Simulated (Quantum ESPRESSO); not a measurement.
# Magnetic state of ScCo2 from several starts

Aim: find out which collinear order of ScCo2 costs least.

Method: PW91; plane waves with GBRV 1.5 PBE potentials, no spin-orbit coupling, in Quantum ESPRESSO 7.5.

## (1) The starting structure

It takes space group Fd-3m (No. 227, cubic). Conventional cell: a = 6.890 Å, b = 6.890 Å, c = 6.890 Å, α = 90.00°, β = 90.00°, γ = 90.00°. Nearest to Sc lie 12 Co at 2.86 Å and 4 Sc at 2.98 Å. Nearest to Co lie 6 Co at 2.44 Å and 6 Sc at 2.86 Å. Farther neighbours are not listed.

As a file:

```cif
data_structure
_symmetry_space_group_name_H-M 'Fd-3m:1'
_symmetry_Int_Tables_number 227
_cell_length_a 6.8900
_cell_length_b 6.8900
_cell_length_c 6.8900
_cell_angle_alpha 90.000
_cell_angle_beta 90.000
_cell_angle_gamma 90.000
_cell_volume 327.08
loop_
_atom_site_label
_atom_site_type_symbol
_atom_site_symmetry_multiplicity
_atom_site_Wyckoff_symbol
_atom_site_fract_x
_atom_site_fract_y
_atom_site_fract_z
_atom_site_occupancy
Sc1 Sc 8 b 0.00000 0.00000 0.50000 1
Co1 Co 16 c 0.12500 0.12500 0.12500 1
```

The cell comes from the Crystallography Open Database.

The settings of this session are cheaper than careful work needs (see the inputs), so it shows what such settings give, not the properties of the crystal.

## (2) Run 1 (ferro ++++)

The signs are those of the starting moments on the seeded atoms, the atoms that are given a moment.

pw.in

```
&CONTROL
  calculation = 'scf'
  prefix = 'pwscf'
  outdir = './tmp'
  pseudo_dir = './pseudo'
  disk_io = 'nowf'
/
&SYSTEM
  ibrav = 0
  nat = 6
  ntyp = 2
  ecutwfc = 40
  ecutrho = 280
  nbnd = 61
  input_dft = 'pw91'
  occupations = 'smearing'
  smearing = 'fd'
  degauss = 0.00734986
  nspin = 2
  starting_magnetization(1) = 0
  starting_magnetization(2) = 0.1176
/
&ELECTRONS
  conv_thr = 6d-11
  electron_maxstep = 150
  mixing_beta = 0.3
/
ATOMIC_SPECIES
Sc     44.9559 sc_pbe_v1.uspp.F.UPF
Co     58.9332 co_pbe_v1.2.uspp.F.UPF
CELL_PARAMETERS angstrom
   0.0000000000    3.4450000000    3.4450000000
   3.4450000000    0.0000000000    3.4450000000
   3.4450000000    3.4450000000    0.0000000000
ATOMIC_POSITIONS crystal
Sc      0.0000000000    0.0000000000    0.0000000000
Sc      0.2500000000    0.2500000000    0.2500000000
Co      0.6250000000    0.6250000000    0.6250000000
Co      0.1250000000    0.6250000000    0.6250000000
Co      0.6250000000    0.6250000000    0.1250000000
Co      0.6250000000    0.1250000000    0.6250000000
K_POINTS automatic
4 4 4 0 0 0
```

On the command line:

```
$ OMP_NUM_THREADS=1 mpirun -n 2 pw.x -nk 2 -in pw.in > pw.out
```

Output:

```text
Program PWSCF v.7.5 starts

     IMPORTANT: XC functional enforced from input :
     Exchange-correlation= PW91
                           (   1   4   2   2   0   0   0)
     Any further DFT definition will be discarded
     Please, verify this is what you really want

     Message from routine setup:
     using ibrav=0 with symmetry is DISCOURAGED, use correct ibrav instead

     K-points division:     npool     =       2
     Subspace diagonalization in iterative solution of the eigenvalue problem:

     G-vector sticks info
     --------------------
     sticks:   dense  smooth     PW     G-vecs:    dense   smooth      PW
     Sum        1639     931    271                43655    18883    2975

     Using Slab Decomposition

     bravais-lattice index     =            0
     lattice parameter (alat)  =       9.2067  a.u.
     unit-cell volume          =     551.8160 (a.u.)^3
     number of atoms/cell      =            6
     number of atomic types    =            2
     number of electrons       =        90.00
     number of Kohn-Sham states=           61
     kinetic-energy cutoff     =      40.0000  Ry
     charge density cutoff     =     280.0000  Ry
     scf convergence threshold =      6.0E-11
     mixing beta               =       0.3000
     number of iterations used =            8  plain     mixing
     Exchange-correlation= PW91
                           (   1   4   2   2   0   0   0)

     celldm(1)=   9.206681  celldm(2)=   0.000000  celldm(3)=   0.000000
     celldm(4)=   0.000000  celldm(5)=   0.000000  celldm(6)=   0.000000

     crystal axes: (cart. coord. in units of alat)
               a(1) = (   0.000000   0.707107   0.707107 )
               a(2) = (   0.707107   0.000000   0.707107 )
               a(3) = (   0.707107   0.707107   0.000000 )

     reciprocal axes: (cart. coord. in units 2 pi/alat)
               b(1) = ( -0.707107  0.707107  0.707107 )
               b(2) = (  0.707107 -0.707107  0.707107 )
               b(3) = (  0.707107  0.707107 -0.707107 )

     PseudoPot. # 1 for Sc read from file:
     sc_pbe_v1.uspp.F.UPF
     Pseudo is Ultrasoft + core correction, Zval = 11.0
     Generated by new atomic code, or converted to UPF format
     Using radial grid of  849 points,  6 beta functions with:
                l(1) =   0
                l(2) =   0
                l(3) =   1
                l(4) =   1
                l(5) =   2
                l(6) =   2
     Q(r) pseudized with  6 coefficients,  rinner =    1.200   1.200   1.200
                                                       1.200   1.200

     PseudoPot. # 2 for Co read from file:
     co_pbe_v1.2.uspp.F.UPF
     Pseudo is Ultrasoft + core correction, Zval = 17.0
     Generated by new atomic code, or converted to UPF format
     Using radial grid of  863 points,  6 beta functions with:
                l(1) =   0
                l(2) =   0
                l(3) =   1
                l(4) =   1
                l(5) =   2
                l(6) =   2
     Q(r) pseudized with  8 coefficients,  rinner =    1.200   1.200   1.200
                                                       1.200   1.200

     atomic species   valence    mass     pseudopotential
     Sc               11.00    44.95590     Sc( 1.00)
     Co               17.00    58.93320     Co( 1.00)

     Starting magnetic structure
     atomic species   magnetization
     Sc              0.000
     Co              0.118

     48 Sym. Ops., with inversion, found (24 have fractional translation)

   Cartesian axes

     site n.     atom                  positions (alat units)
         1        Sc     tau(   1) = (   0.0000000   0.0000000   0.0000000  )
         2        Sc     tau(   2) = (   0.3535534   0.3535534   0.3535534  )
         3        Co     tau(   3) = (   0.8838835   0.8838835   0.8838835  )
         4        Co     tau(   4) = (   0.8838835   0.5303301   0.5303301  )
         5        Co     tau(   5) = (   0.5303301   0.5303301   0.8838835  )
         6        Co     tau(   6) = (   0.5303301   0.8838835   0.5303301  )

     number of k points=     8  Fermi-Dirac smearing, width (Ry)=  0.0073
                       cart. coord. in units 2pi/alat
        k(    1) = (   0.0000000   0.0000000   0.0000000), wk =   0.0156250
        k(    2) = (   0.1767767   0.1767767  -0.1767767), wk =   0.1250000
        k(    3) = (  -0.3535534  -0.3535534   0.3535534), wk =   0.0625000
        k(    4) = (   0.3535534   0.0000000   0.0000000), wk =   0.0937500
        k(    5) = (  -0.1767767  -0.5303301   0.5303301), wk =   0.3750000
        k(    6) = (   0.0000000  -0.3535534   0.3535534), wk =   0.1875000
        k(    7) = (  -0.7071068   0.0000000   0.0000000), wk =   0.0468750
        k(    8) = (  -0.7071068   0.3535534   0.0000000), wk =   0.0937500

     Dense  grid:    43655 G-vectors     FFT dimensions: (  60,  60,  60)

     Smooth grid:    18883 G-vectors     FFT dimensions: (  40,  40,  40)

     Check: negative core charge=   -0.000036
     Generating pointlists ...
     new r_m :   0.2418 (alat units)  2.2266 (a.u.) for type    1
     new r_m :   0.2062 (alat units)  1.8989 (a.u.) for type    2

     Initial potential from superposition of free atoms

     starting charge      85.9952, renormalised to      90.0000
     Starting wfcs are   78 randomized atomic wfcs

     Self-consistent Calculation

     iteration #  1     ecut=    40.00 Ry     beta= 0.30
     Davidson diagonalization with overlap
     ethr =  1.00E-02,  avg # of iterations =  2.1

     total energy              =   -1364.40869605 Ry
     estimated scf accuracy    <      53.49413140 Ry

     total magnetization       =     3.06 Bohr mag/cell
     absolute magnetization    =     3.96 Bohr mag/cell

     iteration #  2     ecut=    40.00 Ry     beta= 0.30
     Davidson diagonalization with overlap
     ethr =  1.00E-02,  avg # of iterations =  3.5

     total energy              =   -1382.59341180 Ry
     estimated scf accuracy    <      49.68194578 Ry

     total magnetization       =     0.33 Bohr mag/cell
     absolute magnetization    =     0.46 Bohr mag/cell

     iteration #  3     ecut=    40.00 Ry     beta= 0.30
     Davidson diagonalization with overlap
     ethr =  1.00E-02,  avg # of iterations =  2.0

     total energy              =   -1385.06610265 Ry
     estimated scf accuracy    <       8.78538028 Ry

     total magnetization       =     2.01 Bohr mag/cell
     absolute magnetization    =     2.81 Bohr mag/cell

     [... further iterations left out ...]

     iteration # 24     ecut=    40.00 Ry     beta= 0.30
     Davidson diagonalization with overlap
     ethr =  4.69E-11,  avg # of iterations =  2.1

     total energy              =   -1383.46318254 Ry
     estimated scf accuracy    <          1.5E-09 Ry

     total magnetization       =     3.68 Bohr mag/cell
     absolute magnetization    =     5.96 Bohr mag/cell

     iteration # 25     ecut=    40.00 Ry     beta= 0.30
     Davidson diagonalization with overlap
     ethr =  1.69E-12,  avg # of iterations =  2.5

     total energy              =   -1383.46318247 Ry
     estimated scf accuracy    <          2.2E-10 Ry

     total magnetization       =     3.68 Bohr mag/cell
     absolute magnetization    =     5.96 Bohr mag/cell

     iteration # 26     ecut=    40.00 Ry     beta= 0.30
     Davidson diagonalization with overlap
     ethr =  2.49E-13,  avg # of iterations =  2.1

     total energy              =   -1383.46318246 Ry
     estimated scf accuracy    <          6.8E-11 Ry

     total magnetization       =     3.68 Bohr mag/cell
     absolute magnetization    =     5.96 Bohr mag/cell

     iteration # 27     ecut=    40.00 Ry     beta= 0.30
     Davidson diagonalization with overlap
     ethr =  1.00E-13,  avg # of iterations =  2.1

     Magnetic moment per site  (integrated on atomic sphere of radius R)
     atom   1 (R=0.242)  charge=  9.3312  magn= -0.2856
     atom   2 (R=0.242)  charge=  9.3312  magn= -0.2856
     atom   3 (R=0.206)  charge= 15.5059  magn=  1.2028
     atom   4 (R=0.206)  charge= 15.5059  magn=  1.2028
     atom   5 (R=0.206)  charge= 15.5059  magn=  1.2028
     atom   6 (R=0.206)  charge= 15.5059  magn=  1.2028

     End of self-consistent calculation

     [... lines left out ...]
     the Fermi energy is    15.5504 ev

!    total energy              =   -1383.46318245 Ry
     estimated scf accuracy    <          1.7E-11 Ry
     smearing contrib. (-TS)   =      -0.01658981 Ry
     internal energy E=F+TS    =   -1383.44659264 Ry

     The total energy is F=E-TS. E is the sum of the following terms:
     one-electron contribution =    -835.09084133 Ry
     hartree contribution      =     463.78106714 Ry
     xc contribution           =    -158.16926806 Ry
     ewald contribution        =    -853.96755038 Ry

     total magnetization       =     3.68 Bohr mag/cell
     absolute magnetization    =     5.96 Bohr mag/cell

     convergence has been achieved in  27 iterations

=------------------------------------------------------------------------------=
   JOB DONE.
=------------------------------------------------------------------------------=
```

Elapsed: 78 s, on 2 MPI ranks of Arm Neoverse V1, shared host; peak memory 0.34 GiB; 2.6 min of CPU time.

Spin moment in the atom's sphere by atom:

| atom | spin moment in the atom's sphere (μB) |
| --- | --- |
| Sc1 | -0.29 |
| Sc2 | -0.29 |
| Co3 | 1.20 |
| Co4 | 1.20 |
| Co5 | 1.20 |
| Co6 | 1.20 |

This step gave:

```yaml
smearing_term_ts: 0.2257 eV
magnetization: 3.682 μB
absolute_magnetization: 5.963 μB
final_state: ferrimagnetic
```

## (3) Run 2 (antiferro ++−−)

pw.in

```
&CONTROL
  calculation = 'scf'
  prefix = 'pwscf'
  outdir = './tmp'
  pseudo_dir = './pseudo'
  disk_io = 'nowf'
/
&SYSTEM
  ibrav = 0
  nat = 6
  ntyp = 3
  ecutwfc = 40
  ecutrho = 280
  nbnd = 57
  input_dft = 'pw91'
  occupations = 'smearing'
  smearing = 'fd'
  degauss = 0.00734986
  nspin = 2
  starting_magnetization(1) = 0
  starting_magnetization(2) = 0.1176
  starting_magnetization(3) = -0.1176
/
&ELECTRONS
  conv_thr = 6d-11
  electron_maxstep = 150
  mixing_beta = 0.3
/
ATOMIC_SPECIES
Sc     44.9559 sc_pbe_v1.uspp.F.UPF
Co1    58.9332 co_pbe_v1.2.uspp.F.UPF
Co2    58.9332 co_pbe_v1.2.uspp.F.UPF
CELL_PARAMETERS angstrom
   0.0000000000    3.4450000000    3.4450000000
   3.4450000000    0.0000000000    3.4450000000
   3.4450000000    3.4450000000    0.0000000000
ATOMIC_POSITIONS crystal
Sc      0.0000000000    0.0000000000    0.0000000000
Sc      0.2500000000    0.2500000000    0.2500000000
Co1     0.6250000000    0.6250000000    0.6250000000
Co1     0.1250000000    0.6250000000    0.6250000000
Co2     0.6250000000    0.6250000000    0.1250000000
Co2     0.6250000000    0.1250000000    0.6250000000
K_POINTS automatic
4 4 4 0 0 0
```

Output:

```text
[banner, memory and clock lines left out]
Program PWSCF v.7.5 starts

     IMPORTANT: XC functional enforced from input :
     Exchange-correlation= PW91
                           (   1   4   2   2   0   0   0)
     Any further DFT definition will be discarded
     Please, verify this is what you really want

     Message from routine setup:
     using ibrav=0 with symmetry is DISCOURAGED, use correct ibrav instead

     bravais-lattice index     =            0
     lattice parameter (alat)  =       9.2067  a.u.
     unit-cell volume          =     551.8160 (a.u.)^3
     number of atoms/cell      =            6
     number of atomic types    =            3
     number of electrons       =        90.00
     number of Kohn-Sham states=           57
     kinetic-energy cutoff     =      40.0000  Ry
     charge density cutoff     =     280.0000  Ry
     scf convergence threshold =      6.0E-11
     mixing beta               =       0.3000
     number of iterations used =            8  plain     mixing
     Exchange-correlation= PW91
                           (   1   4   2   2   0   0   0)

     celldm(1)=   9.206681  celldm(2)=   0.000000  celldm(3)=   0.000000
     celldm(4)=   0.000000  celldm(5)=   0.000000  celldm(6)=   0.000000

     crystal axes: (cart. coord. in units of alat)
               a(1) = (   0.000000   0.707107   0.707107 )
               a(2) = (   0.707107   0.000000   0.707107 )
               a(3) = (   0.707107   0.707107   0.000000 )

     reciprocal axes: (cart. coord. in units 2 pi/alat)
               b(1) = ( -0.707107  0.707107  0.707107 )
               b(2) = (  0.707107 -0.707107  0.707107 )
               b(3) = (  0.707107  0.707107 -0.707107 )

     PseudoPot. # 1 for Sc read from file:
     sc_pbe_v1.uspp.F.UPF
     Pseudo is Ultrasoft + core correction, Zval = 11.0

     PseudoPot. # 2 for Co read from file:
     co_pbe_v1.2.uspp.F.UPF
     Pseudo is Ultrasoft + core correction, Zval = 17.0

     PseudoPot. # 3 for Co read from file:
     co_pbe_v1.2.uspp.F.UPF
     Pseudo is Ultrasoft + core correction, Zval = 17.0

     atomic species   valence    mass     pseudopotential
     Sc               11.00    44.95590     Sc( 1.00)
     Co1              17.00    58.93320     Co( 1.00)
     Co2              17.00    58.93320     Co( 1.00)

     Starting magnetic structure
     atomic species   magnetization
     Sc              0.000
     Co1             0.118
     Co2            -0.118

      8 Sym. Ops., with inversion, found ( 4 have fractional translation)

   Cartesian axes

     site n.     atom                  positions (alat units)
         1        Sc     tau(   1) = (   0.0000000   0.0000000   0.0000000  )
         2        Sc     tau(   2) = (   0.3535534   0.3535534   0.3535534  )
         3        Co1    tau(   3) = (   0.8838835   0.8838835   0.8838835  )
         4        Co1    tau(   4) = (   0.8838835   0.5303301   0.5303301  )
         5        Co2    tau(   5) = (   0.5303301   0.5303301   0.8838835  )
         6        Co2    tau(   6) = (   0.5303301   0.8838835   0.5303301  )

     number of k points=    18  Fermi-Dirac smearing, width (Ry)=  0.0073
                       cart. coord. in units 2pi/alat
        k(    1) = (   0.0000000   0.0000000   0.0000000), wk =   0.0156250
        k(    2) = (   0.1767767   0.1767767  -0.1767767), wk =   0.0625000
        k(    3) = (  -0.3535534  -0.3535534   0.3535534), wk =   0.0312500
        k(    4) = (   0.3535534   0.0000000   0.0000000), wk =   0.0312500
        k(    5) = (  -0.1767767  -0.5303301   0.5303301), wk =   0.0625000
        [... 13 further k-points ...]

     Dense  grid:    43655 G-vectors     FFT dimensions: (  60,  60,  60)

     Smooth grid:    18883 G-vectors     FFT dimensions: (  40,  40,  40)

     Check: negative core charge=   -0.000036
     Generating pointlists ...
     new r_m :   0.2418 (alat units)  2.2266 (a.u.) for type    1
     new r_m :   0.2062 (alat units)  1.8989 (a.u.) for type    2
     new r_m :   0.2062 (alat units)  1.8989 (a.u.) for type    3

     Initial potential from superposition of free atoms

     starting charge      85.9952, renormalised to      90.0000
     Starting wfcs are   78 randomized atomic wfcs

     Self-consistent Calculation

     iteration #  1     ecut=    40.00 Ry     beta= 0.30
     Davidson diagonalization with overlap
     ethr =  1.00E-02,  avg # of iterations =  2.0

     total energy              =   -1364.11879422 Ry
     estimated scf accuracy    <      54.06540982 Ry

     total magnetization       =     0.01 Bohr mag/cell
     absolute magnetization    =     4.81 Bohr mag/cell

     iteration #  2     ecut=    40.00 Ry     beta= 0.30
     Davidson diagonalization with overlap
     ethr =  1.00E-02,  avg # of iterations =  4.8

     total energy              =   -1382.63867157 Ry
     estimated scf accuracy    <      50.22254803 Ry

     total magnetization       =     0.00 Bohr mag/cell
     absolute magnetization    =     0.45 Bohr mag/cell

     [... further iterations left out ...]

     iteration # 47     ecut=    40.00 Ry     beta= 0.30
     Davidson diagonalization with overlap
     ethr =  1.46E-12,  avg # of iterations =  2.3

     total energy              =   -1383.44896618 Ry
     estimated scf accuracy    <          2.6E-10 Ry

     total magnetization       =     0.00 Bohr mag/cell
     absolute magnetization    =     0.00 Bohr mag/cell

     iteration # 48     ecut=    40.00 Ry     beta= 0.30
     Davidson diagonalization with overlap
     ethr =  2.89E-13,  avg # of iterations =  2.3

     Magnetic moment per site  (integrated on atomic sphere of radius R)
     atom   1 (R=0.242)  charge=  9.3210  magn= -0.0000
     atom   2 (R=0.242)  charge=  9.3210  magn= -0.0000
     atom   3 (R=0.206)  charge= 15.5204  magn= -0.0001
     atom   4 (R=0.206)  charge= 15.5204  magn= -0.0001
     atom   5 (R=0.206)  charge= 15.5204  magn=  0.0001
     atom   6 (R=0.206)  charge= 15.5204  magn=  0.0001

     End of self-consistent calculation

     [... lines left out ...]
     the Fermi energy is    15.3667 ev

!    total energy              =   -1383.44896618 Ry
     estimated scf accuracy    <          2.9E-11 Ry
     smearing contrib. (-TS)   =      -0.01975056 Ry
     internal energy E=F+TS    =   -1383.42921562 Ry

     The total energy is F=E-TS. E is the sum of the following terms:
     one-electron contribution =    -835.50487949 Ry
     hartree contribution      =     464.08265711 Ry
     xc contribution           =    -158.03944286 Ry
     ewald contribution        =    -853.96755038 Ry

     total magnetization       =     0.00 Bohr mag/cell
     absolute magnetization    =     0.00 Bohr mag/cell

     convergence has been achieved in  48 iterations
```

It took 4.8 min on 2 MPI ranks; peak memory 0.4 GiB; 9.6 min of CPU time.

Spin moment in the atom's sphere by atom:

| atom | spin moment in the atom's sphere (μB) |
| --- | --- |
| Sc1 | 0.0000 |
| Sc2 | 0.0000 |
| Co3 | -0.0001 |
| Co4 | -0.0001 |
| Co5 | 0.0001 |
| Co6 | 0.0001 |

This step gave:

```yaml
smearing_term_ts: 0.2687 eV
magnetization: 0 μB
absolute_magnetization: 0 μB
final_state: non-magnetic
```

[end of part 1 of 2]

[Logs and program files are shortened in this print: banners, set-up blocks, solver, clock and traceback lines can be left out without a mark of their own.]

[Logs are printed without paths, hosts, clocks, repeated set-up lines and the standing remarks that a program may print on its own settings, such as how far it seeks lower states.]

[Hosts, paths, dates, database ids (printed as entryN), source tags and the programs' standing remarks are cut or masked in the printed files.]

[Where a cell is said to come from a database of computed structures, the database is the Materials Project.]
